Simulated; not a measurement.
# Collinear magnetic orders of MnAu4

Aim: find out whether MnAu4 carries moments, and which collinear order costs least.

Main program and level: unnamed code; PBE; plane-wave spin-polarised DFT, collinear, default PAW files, self-consistent single point.

In doubt: couplings from runs with rigid moments are approximate, which bears on exchange couplings and what follows from them.

## Step 1: The starting structure

It takes space group I4/m (No. 87, tetragonal). The conventional cell has a = 6.531 Å, b = 6.531 Å, c = 4.002 Å, α = 90.00°, β = 90.00°, γ = 90.00°. Mn has 12 Au at 2.86 to 2.93 Å nearest. Au has 9 Au at 2.85 to 2.98 Å and 3 Mn at 2.86 to 2.93 Å nearest. Farther neighbours are not listed.

## Step 2: Run 1 (ferro +)

A self-consistent run from these starting moments shows which magnetic state they lead to.

All moments start parallel, the simplest order.

input.yaml

```yaml
crystal:
  lattice:
    - [-3.2652766479, 3.2652766479, 2.0010586799]
    - [3.2652766479, -3.2652766479, 2.0010586799]
    - [3.2652766479, 3.2652766479, -2.0010586799]
  atoms:
    - { symbol: Mn, position: [0.0, 0.0, 0.0], spin: 3.5 }
    - { symbol: Au, position: [0.60154496, 0.79538826, 0.39693323] }
    - { symbol: Au, position: [0.79538826, 0.39845504, 0.1938433] }
    - { symbol: Au, position: [0.20461174, 0.60154496, 0.8061567] }
    - { symbol: Au, position: [0.39845504, 0.20461174, 0.60306677] }
magnetization:
  spin_polarized: true
kpoints:
  mp_grid: { grid: [14, 14, 14] }
hamiltonian:
  xc: pbe
scf:
  occupations: { method: fermi_dirac, width: 0.1 }
  lower_state_search: "off"
checkpoint:
  write: ground.run
  compress: false
  write_wavefunctions: false
  write_every: 100000
```

Command:

```bash
$ dft run input.yaml --threads 4 --pin off --max-ram 8192MiB --backend cpu --events-out ev --progress --plain --runs-dir out
```

Numbers of over 12 decimals in the logs are rounded to 6 here.

Output:

```text
Engine: dft, aarch64-unknown-linux-gnu
Pseudopotentials: kind: paw
Pseudopotential: Mn, paw, valence charge 15, recommended cutoff 420 eV (normal), Mn.paw
Pseudopotential: Au, paw, valence charge 19, recommended cutoff 420 eV (normal), Au.paw
Functional definition: PBE
  parameter kappa = 0.804
  parameter beta = 0.066725
  exchange = pbe_x(kappa = kappa, mu = beta*pi^2/3)
  correlation = pbe_c(beta = beta)
Crystal: 5 atoms, lattice volume = 85.341 Å³
Basis set: ecut = 420 eV, 1671 PW (Γ)
Bands: 57, of which v1, the nominal top of the filled ones, is band 46 counted from 1 (45 counted from 0)
Symmetry: 8 space group operations
Space group: I4/m (ITA 87), of the structure as read, at distance tolerance 4.4e-5 Å
Magnetic group: BNS 87.75 (UNI 735), of the structure as read, at distance tolerance 4.4e-5 Å
k-points: 376 of 2744
Non-local potential: Mn, projectors of the file, l = 0: 3, l = 1: 2, l = 2: 3, l = 3: 1
Non-local potential: Au, projectors of the file, l = 0: 3, l = 1: 2, l = 2: 2, l = 3: 1
PAW form: soft (Blöchl's): semilocal exchange-correlation on the pseudo side does not see the compensation charge
PAW one-centre angular grid: Mn, 590 points (default); XC on 64 Gauss nodes
PAW one-centre angular grid: Au, 590 points (default); XC on 64 Gauss nodes
Initial density: superposition of atomic densities (chi_scale 0.1, normalization cell, long waves kept (reshape's long-wave potential 0.01 eV rms))
Starting moments: Σ|m| = 3.5 μB on 1 of 5 sites
Initial wavefunctions: pseudopotential atomic-orbital guess
Functional: x = pbe(κ = 0.804, μ = 0.219515), c = pbe(β = 0.066725)
SCF iter   1: F=—  HF=-56523.789262 eV  |F-HF|=—  |Δ(HF+E_count)|=         —  Δρ=3.56e-1 (↑1.43e-1 ↓3.56e-1)  dr2=2.91e2  dr2_m=1.16e1  M=0.144 μB ∫|m|=0.302 μB  β_m=0.30  ethr=3.10e-3  ⟨swp⟩=5.6  Hψ=134801  notcnv=0  defer=542
preconditioner: auto → Kerker (q_TF=auto, 2.758 Å⁻¹)  [metal: Δε(μ)=0.001 eV  Ē_g=9.079 eV  σ=0.100 eV  W_gap=0.00  n_scr=36 (ndim 8)  ℏωp=28.7 eV  f_vac=0.000  D(μ)=6.31/eV (n_scr^D=62)]
spin=Collinear: Kerker preconditioning applied to the charge; magnetization (m = ρ↑ − ρ↓) channel mixes plain (no charge-response kernel on spin).
SCF iter   2: F=—  HF=-56501.071155 eV  |F-HF|=—  |Δ(HF+E_count)|=    2.27e1  Δρ=1.18e-1 (↑1.18e-1 ↓8.82e-2)  dr2=2.50e1  dr2_m=2.36e-1  M=3.458 μB ∫|m|=3.602 μB  β_m=0.30  ethr=3.10e-3  ⟨swp⟩=4.0  Hψ=103703  notcnv=0  defer=1986
SCF iter   3: F=—  HF=-56497.249759 eV  |F-HF|=—  |Δ(HF+E_count)|=    3.82e0  Δρ=4.49e-2 (↑2.41e-2 ↓4.49e-2)  dr2=3.20e0  dr2_m=2.99e-1  M=3.796 μB ∫|m|=4.041 μB  β_m=0.30  ethr=3.10e-3  ⟨swp⟩=3.7  Hψ=94487  notcnv=0  defer=1804
SCF iter   4: F=—  HF=-56496.682672 eV  |F-HF|=—  |Δ(HF+E_count)|=   5.67e-1  Δρ=4.12e-2 (↑4.12e-2 ↓9.81e-3)  dr2=2.63e0  dr2_m=3.47e-1  M=3.734 μB ∫|m|=4.000 μB  β_m=0.30  ethr=3.10e-3  ⟨swp⟩=2.6  Hψ=78948  notcnv=0  defer=1849
SCF iter   5: F=—  HF=-56496.828607 eV  |F-HF|=—  |Δ(HF+E_count)|=   1.46e-1  Δρ=4.72e-2 (↑1.55e-2 ↓4.72e-2)  dr2=3.12e0  dr2_m=2.61e-1  M=4.015 μB ∫|m|=4.266 μB  β_m=0.30  ethr=2.89e-3  ⟨swp⟩=3.1  Hψ=74394  notcnv=0  defer=1849
SCF iter   6: F=—  HF=-56496.570127 eV  |F-HF|=—  |Δ(HF+E_count)|=   2.58e-1  Δρ=3.04e-2 (↑1.04e-2 ↓3.04e-2)  dr2=6.12e-1  dr2_m=3.02e-1  M=4.082 μB ∫|m|=4.369 μB  β_m=0.30  ethr=2.89e-3  ⟨swp⟩=2.0  Hψ=57679  notcnv=0  defer=1846
Mixer restart at iter 6: flushing history
spin-set hold released at iteration 6 (the charge has settled, or the pull on large starting moments outlasts its swing): the magnetisation degrees of freedom join the quasi-Newton model from the next iteration; the mixer history was flushed
SCF iter   7: F=—  HF=-56496.528598 eV  |F-HF|=—  |Δ(HF+E_count)|=   4.15e-2  Δρ=1.66e-2 (↑1.66e-2 ↓1.65e-2)  dr2=3.14e-2  dr2_m=2.08e-1  M=4.079 μB ∫|m|=4.391 μB  β_m=0.49  ethr=6.73e-4  ⟨swp⟩=2.1  Hψ=49986  notcnv=0  defer=1846
SCF iter   8: F=—  HF=-56496.557483 eV  |F-HF|=—  |Δ(HF+E_count)|=   2.89e-2  Δρ=1.06e-2 (↑5.76e-3 ↓1.06e-2)  dr2=4.42e-2  dr2_m=5.07e-2  M=4.117 μB ∫|m|=4.451 μB  β_m=0.63  ethr=3.45e-5  ⟨swp⟩=2.0  Hψ=74266  notcnv=0  defer=1848
SCF iter   9: F=—  HF=-56496.564792 eV  |F-HF|=—  |Δ(HF+E_count)|=   7.31e-3  Δρ=8.43e-4 (↑8.43e-4 ↓7.59e-4)  dr2=1.28e-3  dr2_m=1.50e-5  M=4.134 μB ∫|m|=4.500 μB  β_m=0.73  ethr=3.45e-5  ⟨swp⟩=2.5  Hψ=72010  notcnv=0  defer=1848
SCF iter  10: F=—  HF=-56496.564627 eV  |F-HF|=—  |Δ(HF+E_count)|=   1.65e-4  Δρ=1.96e-4 (↑1.96e-4 ↓1.71e-4)  dr2=8.61e-5  dr2_m=1.02e-5  M=4.135 μB ∫|m|=4.503 μB  β_m=0.87  ethr=1.40e-6  ⟨swp⟩=1.7  Hψ=51773  notcnv=0  defer=1842
SCF iter  11: F=—  HF=-56496.564624 eV  |F-HF|=—  |Δ(HF+E_count)|=   2.93e-6  Δρ=1.56e-4 (↑1.56e-4 ↓7.32e-5)  dr2=6.19e-5  dr2_m=1.92e-6  M=4.136 μB ∫|m|=4.505 μB  β_m=0.93  ethr=9.46e-8  ⟨swp⟩=2.0  Hψ=72585  notcnv=0  defer=1842
SCF iter  12: F=—  HF=-56496.564617 eV  |F-HF|=—  |Δ(HF+E_count)|=   6.92e-6  Δρ=4.97e-5 (↑4.97e-5 ↓2.85e-5)  dr2=9.52e-7  dr2_m=1.16e-6  M=4.135 μB ∫|m|=4.504 μB  β_m=0.97  ethr=6.80e-8  ⟨swp⟩=1.4  Hψ=41642  notcnv=0  defer=1842
SCF iter  13: F=—  HF=-56496.564617 eV  |F-HF|=—  |Δ(HF+E_count)|=   3.07e-7  Δρ=1.16e-5 (↑1.16e-5 ↓5.41e-6)  dr2=2.17e-7  dr2_m=9.07e-9  M=4.135 μB ∫|m|=4.504 μB  β_m=0.96  ethr=1.05e-9  ⟨swp⟩=2.4  Hψ=72752  notcnv=0  defer=1842
SCF iter  14: F=-56496.564617 eV  HF=-56496.564617 eV  |F-HF|=1.90e-8  |Δ(HF+E_count)|=   2.62e-8  Δρ=2.61e-6 (↑2.34e-6 ↓2.61e-6)  dr2=2.14e-8  dr2_m=1.35e-10  M=4.135 μB ∫|m|=4.504 μB  ethr=1.10e-10  ⟨swp⟩=9.2  Hψ=140706  notcnv=0
SCF 1 converged in 14 iterations: F = -56496.564617 eV  dr2 = 2.14e-8
  greatest PAW one-centre occupation: 1.002 electrons in one spin orbital (limit 2), on the Mn atom at site 0 (counted from 0), in its partial waves of l = 1
SCF converged after 14 iterations
Magnetization: 4.1349 μB (47.5674 up, 43.4326 down)
Absolute magnetization: 4.5094 μB (∫|ρ↑−ρ↓|, with the PAW one-centre terms)
Spin contamination: 0.2844 ħ² per cell (⟨S²⟩ above its minimum at these occupations)
Per-site moments (μB) at R_I (Å): [(4.011340, 1.178713), (0.026179, 1.175107), (0.026179, 1.175107), (0.026179, 1.175107), (0.026179, 1.175107)]
Free energy (F): -56496.564617 eV
Harris-Foulkes:  -56496.564617 eV  (|F-HF|=1.90e-8)
Internal energy: -56496.512157 eV  (E = F + TS)
E sigma→0 (E₀):  -56496.538387 eV
Entropy (-TS):   -0.052460 eV (-10.492 meV/atom)
Fermi energy:    19.054314 eV
--- Per-component energies (eV) ---
  E_band       = -1137.864519
  E_kinetic    = 2717.607511
  E_local      = -8944.959320  (includes V_loc(G=0)·N_el)
  E_nonlocal   = 543.730459
  E_hartree    = 3770.628059
  E_xc         = -1024.315152
  E_vxc        = -1244.560551  (∫ρ·V_xc dr)
  E_paw        = -40130.679055  (= ΣΔE_a)
  E_vpaw       = -1750.941675  (= ΣTr[D̂ρ^β])
  E_aug_tail   = 0.005788  (compensation charges beyond the density's cutoff)
  E_ewald      = -13428.530447
  E_smearing   = -0.052460  (= −TS)
  E_closure    = -0.000000  (closes the sum)
  Σ components = -56496.564617   (vs F -56496.564617, Δ=0.00e0)
```

The job ended after 71 s (4 threads of Arm Neoverse V1, shared host; peak memory 2.1 GiB; 4.5 min of CPU time).

Site moment by atom:

```csv
atom,site moment (μB)
Mn1,4.01
Au2,0.03
Au3,0.03
Au4,0.03
Au5,0.03
```

The run ends ferromagnetic, with moments up to 4.01 μB.

## Step 3: Start 2: antiferro q=(1/2,1/2,1/2) +−

Wavevectors q are in fractions of the reciprocal vectors of the first cell as typed.

Now an order with opposed moments, at the same cutoff and smearing.

This order needs a doubled cell of 10 atoms.

input.yaml, the sections that differ from step 2:

```yaml
crystal:
  lattice:
    - [-6.5305532958, 6.5305532958, 4.0021173598]
    - [0.0, 0.0, 4.0021173598]
    - [0.0, 6.5305532958, 0.0]
  atoms:
    - { symbol: Mn, position: [0.0, 0.0, 0.0], spin: 3.5 }
    - { symbol: Mn, position: [0.5, 0.0, 0.0], spin: -3.5 }
    - { symbol: Au, position: [0.704611735, 0.79538826, 0.39693323] }
    - { symbol: Au, position: [0.204611735, 0.79538826, 0.39693323] }
    - { symbol: Au, position: [0.10154496, 0.39845504, 0.1938433] }
    - { symbol: Au, position: [0.60154496, 0.39845504, 0.1938433] }
    - { symbol: Au, position: [0.39845504, 0.60154496, 0.8061567] }
    - { symbol: Au, position: [0.89845504, 0.60154496, 0.8061567] }
    - { symbol: Au, position: [0.795388265, 0.20461174, 0.60306677] }
    - { symbol: Au, position: [0.295388265, 0.20461174, 0.60306677] }
kpoints:
  mp_grid: { grid: [7, 14, 14] }
# magnetization, hamiltonian, scf, checkpoint: as in step 2
```

Output:

```text
[...]
Crystal: 10 atoms, lattice volume = 170.683 Å³
Basis set: ecut = 420 eV, 3329 PW (Γ)
Bands: 114, of which v1, the nominal top of the filled ones, is band 91 counted from 1 (90 counted from 0)
[... 1 set-up line as in the run before ...]
[...]
k-points: 204 of 1372
[...]
Starting moments: Σ|m| = 7 μB on 2 of 10 sites
Starting magnetic order: antiferromagnet; a translation exchanges its spin sublattices: spin-degenerate at every k-point
[...]
SCF iter   1: F=—  HF=-113047.583002 eV  |F-HF|=—  |Δ(HF+E_count)|=         —  Δρ=2.71e-1 (↑2.71e-1 ↓2.71e-1)  dr2=5.82e2  dr2_m=2.30e1  M=0.000 μB ∫|m|=0.531 μB  β_m=0.30  ethr=3.10e-3  ⟨swp⟩=4.3  Hψ=70737  notcnv=0  defer=968
[...]
SCF iter  14: F=-112992.947101 eV  HF=-112992.947101 eV  |F-HF|=1.63e-8  |Δ(HF+E_count)|=   3.62e-8  Δρ=1.54e-6 (↑1.54e-6 ↓1.54e-6)  dr2=1.95e-8  dr2_m=4.05e-10  M=0.000 μB ∫|m|=8.968 μB  ethr=5.49e-11  ⟨swp⟩=10.0  Hψ=89782  notcnv=0
SCF 1 converged in 14 iterations: F = -112992.947101 eV  dr2 = 1.95e-8
[...]
SCF converged after 14 iterations
Magnetization: 0.0000 μB (91.0000 up, 91.0000 down)
Absolute magnetization: 8.9816 μB (∫|ρ↑−ρ↓|, with the PAW one-centre terms)
[...]
Per-site moments (μB) at R_I (Å): [(4.066947, 1.178713), (-4.066947, 1.178713), (0.017844, 1.175107), (-0.017844, 1.175107), (0.017844, 1.175107), (-0.017844, 1.175107), (-0.017844, 1.175107), (0.017844, 1.175107), (-0.017844, 1.175107), (0.017844, 1.175107)]
Free energy (F): -112992.947101 eV
[...]
Internal energy: -112992.825622 eV  (E = F + TS)
E sigma→0 (E₀):  -112992.886362 eV
Entropy (-TS):   -0.121479 eV (-12.148 meV/atom)
Fermi energy:    19.118865 eV
[...]
```

Elapsed: 95 s, on 4 threads; peak memory 3.8 GiB.

Site moment by atom:

```csv
atom,site moment (μB)
Mn1,4.07
Mn2,-4.07
Au3,0.02
Au4,-0.02
Au5,0.02
Au6,-0.02
Au7,-0.02
Au8,0.02
Au9,-0.02
Au10,0.02
```

The run ends antiferromagnetic, with moments up to 4.07 μB, 18.2 meV an atom above the first run in free energy.

## Step 4: Run 3 (antiferro q=(0,0,1/2) +−)

The density is converged from the given moments; the state reached depends on that start.

This order needs a doubled cell of 10 atoms.

This run holds the same structure in another cell (a 10.065 → 5.033 Å, b 4.002 → 5.033 Å, c 6.531 → 10.065 Å, α 90.0 → 99.1°, β 49.5 → 99.1°, γ 66.6 → 133.1°).

input.yaml, the sections that differ from step 3:

```yaml
crystal:
  lattice:
    - [-3.2652766479, 3.2652766479, 2.0010586799]
    - [3.2652766479, -3.2652766479, 2.0010586799]
    - [6.5305532958, 6.5305532958, -4.0021173598]
  atoms:
    - { symbol: Mn, position: [0.0, 0.0, 0.0], spin: 3.5 }
    - { symbol: Mn, position: [0.0, 0.0, 0.5], spin: -3.5 }
    - { symbol: Au, position: [0.60154496, 0.79538826, 0.198466615] }
    - { symbol: Au, position: [0.60154496, 0.79538826, 0.698466615] }
    - { symbol: Au, position: [0.79538826, 0.39845504, 0.09692165] }
    - { symbol: Au, position: [0.79538826, 0.39845504, 0.59692165] }
    - { symbol: Au, position: [0.20461174, 0.60154496, 0.40307835] }
    - { symbol: Au, position: [0.20461174, 0.60154496, 0.90307835] }
    - { symbol: Au, position: [0.39845504, 0.20461174, 0.301533385] }
    - { symbol: Au, position: [0.39845504, 0.20461174, 0.801533385] }
kpoints:
  mp_grid: { grid: [14, 14, 7] }
# magnetization, hamiltonian, scf, checkpoint: as in step 3
```

Output:

```text
[...]
Crystal: 10 atoms, lattice volume = 170.683 Å³
Basis set: ecut = 420 eV, 3339 PW (Γ)
Bands: 114, of which v1, the nominal top of the filled ones, is band 91 counted from 1 (90 counted from 0)
Symmetry: 4 space group operations
[...]
k-points: 372 of 1372
[...]
Starting moments: Σ|m| = 7 μB on 2 of 10 sites
[...]
Per-site moments (μB) at R_I (Å): [(4.048061, 1.178713), (-4.048061, 1.178713), (0.016622, 1.175107), (-0.016622, 1.175107), (0.043411, 1.175107), (-0.043411, 1.175107), (-0.043411, 1.175107), (0.043411, 1.175107), (-0.016622, 1.175107), (0.016622, 1.175107)]
Free energy (F): -112992.974453 eV
[...]
Internal energy: -112992.846080 eV  (E = F + TS)
E sigma→0 (E₀):  -112992.910267 eV
Entropy (-TS):   -0.128373 eV (-12.837 meV/atom)
Fermi energy:    19.109474 eV
[...]
[key lines of the parts left out:]
SCF converged after 14 iterations
Magnetization: 0.0000 μB (91.0000 up, 91.0000 down)
```

Wall time 2.2 min (4 threads); peak memory 6.2 GiB; 8.7 min of CPU time.

Site moment by atom:

```csv
atom,site moment (μB)
Mn1,4.05
Mn2,-4.05
Au3,0.02
Au4,-0.02
Au5,0.04
Au6,-0.04
Au7,-0.04
Au8,0.04
Au9,-0.02
Au10,0.02
```

The run ends antiferromagnetic, with moments up to 4.05 μB, 15.5 meV an atom above the first run in free energy.

## Step 5: Order 4, typed as antiferro q=(0,1/2,0) +−

The cell is doubled to 10 atoms to hold this order.

This run holds the same structure in another cell (b 5.033 → 10.065 Å, c 10.065 → 5.033 Å).

input.yaml, the sections that differ from step 4:

```yaml
crystal:
  lattice:
    - [-3.2652766479, 3.2652766479, 2.0010586799]
    - [6.5305532958, -6.5305532958, 4.0021173598]
    - [3.2652766479, 3.2652766479, -2.0010586799]
  atoms:
    - { symbol: Mn, position: [0.0, 0.0, 0.0], spin: 3.5 }
    - { symbol: Mn, position: [0.0, 0.5, 0.0], spin: -3.5 }
    - { symbol: Au, position: [0.60154496, 0.39769413, 0.39693323] }
    - { symbol: Au, position: [0.60154496, 0.89769413, 0.39693323] }
    - { symbol: Au, position: [0.79538826, 0.19922752, 0.1938433] }
    - { symbol: Au, position: [0.79538826, 0.69922752, 0.1938433] }
    - { symbol: Au, position: [0.20461174, 0.30077248, 0.8061567] }
    - { symbol: Au, position: [0.20461174, 0.80077248, 0.8061567] }
    - { symbol: Au, position: [0.39845504, 0.10230587, 0.60306677] }
    - { symbol: Au, position: [0.39845504, 0.60230587, 0.60306677] }
kpoints:
  mp_grid: { grid: [14, 7, 14] }
# magnetization, hamiltonian, scf, checkpoint: as in step 4
```

Output:

```text
[... 9 set-up lines as in the run before ...]
name one with --spill-dir DIR, on a local disk that has 1.89 GiB free on top of a fifth of its size, which is kept free (a 1 TiB disk: 206.69 GiB free)
with nothing else changed it takes a maximum of at least 8.37 GiB, with nothing to spare, and 9.21 GiB leaves up to a tenth: --max-ram 9.21GiB where that set the maximum, else more of the term that did, and with no share typed, where 9.21 GiB is over 0.88 of the host's memory or its container's limit, a share of 0.88 or more that holds the maximum too (--max-ram-frac F), where one does; The budget is ten elevenths of [...]
```

Wall time 2.3 s (4 threads); peak memory 0.33 GiB.

The program refused the input before any cycle.

## Step 6: Ranking

Lowest of the starts tried; no proof of the ground state. Ranking, by row:

```csv
typed order,final state,order kept,energy over the lowest (meV an atom),energy (meV a magnetic atom),largest moment (μB),net moment (μB a cell),atoms
ferro +,ferromagnetic,yes,0,0,4.011,4.135,5
"antiferro q=(0,0,1/2) +-",antiferromagnetic,yes,15.48,77.39,4.048,0,10
"antiferro q=(1/2,1/2,1/2) +-",antiferromagnetic,yes,18.21,91.07,4.067,0,10
```

## Step 7: Against a Heisenberg model

Couplings from a run on the lowest state (rigid moments), the nearest shells, then any above a tenth of the largest J:

```csv
pair,distance (Å),mean J (meV),range within the shell (meV)
Mn–Mn,4.00,5.13,0
Mn–Mn,5.03,3.44,0
Mn–Mn,6.53,0.00716,0
Mn–Mn,7.57,1.42,0
Mn–Mn,7.66,1.01,0
Mn–Mn,8.00,0.506,0
Mn–Mn,9.24,-0.391,0
Mn–Mn,10.07,0.0943,0
Mn–Mn,10.33,0.937,0
Mn–Mn,10.52,0.568,0.61
```

With E = −Σ J e·e over ordered pairs, summed pair by pair out to 11.02 Å, the orders cost (meV a magnetic atom):

```csv
typed order,self-consistent,from the couplings
ferro +,0.0,0.0
"antiferro q=(0,0,1/2) +-",77.4,79.8
"antiferro q=(1/2,1/2,1/2) +-",91.1,97.2
```

## Step 8: What came out

* lowest state found: ferromagnetic (typed ferro +)
* largest site moment in that state: 4.01 μB
* net moment a cell in that state: 4.13 μB
* next state: antiferromagnetic, 77.4 meV a magnetic atom higher

What this shows: Of the runs that finished, the ferromagnetic state from the start «ferro +» lies lowest, with moments up to 4.01 μB, 77 meV a magnetic atom below the next, an antiferromagnetic state. The moments on Mn change by no more than 2 % between the orders, so they keep their size. The couplings rank the orders as the self-consistent runs do; the largest miss is 6.11 meV, on an order at 91.1 meV. Not in the ranking, since the run did not finish: «antiferro q=(0,1/2,0) +−».

What this leaves open: Only free energies at a smearing of 0.1 eV are compared; with states at the Fermi level the differences shift at zero width. Only 3 distinct end states were reached, which is no proof of the ground state: further patterns and wavevectors are not in the ranking. The cell is a computed entry of a database, at its computed volume; whether it is the phase that this substance takes at low temperature was not checked, so the results belong to this structure alone. The program's own search for lower states was off in the run that this rests on.

[Logs and program files are shortened in this print: banners, set-up blocks, solver, clock and traceback lines can be left out without a mark of their own.]

[Logs are printed without paths, hosts, clocks, repeated set-up lines and the standing remarks that a program may print on its own settings, such as how far it seeks lower states.]

[Hosts, paths, dates, database ids (printed as entryN), source tags and the programs' standing remarks are cut or masked in the printed files.]

[Where a cell is said to come from a database of computed structures, the database is the Materials Project.]
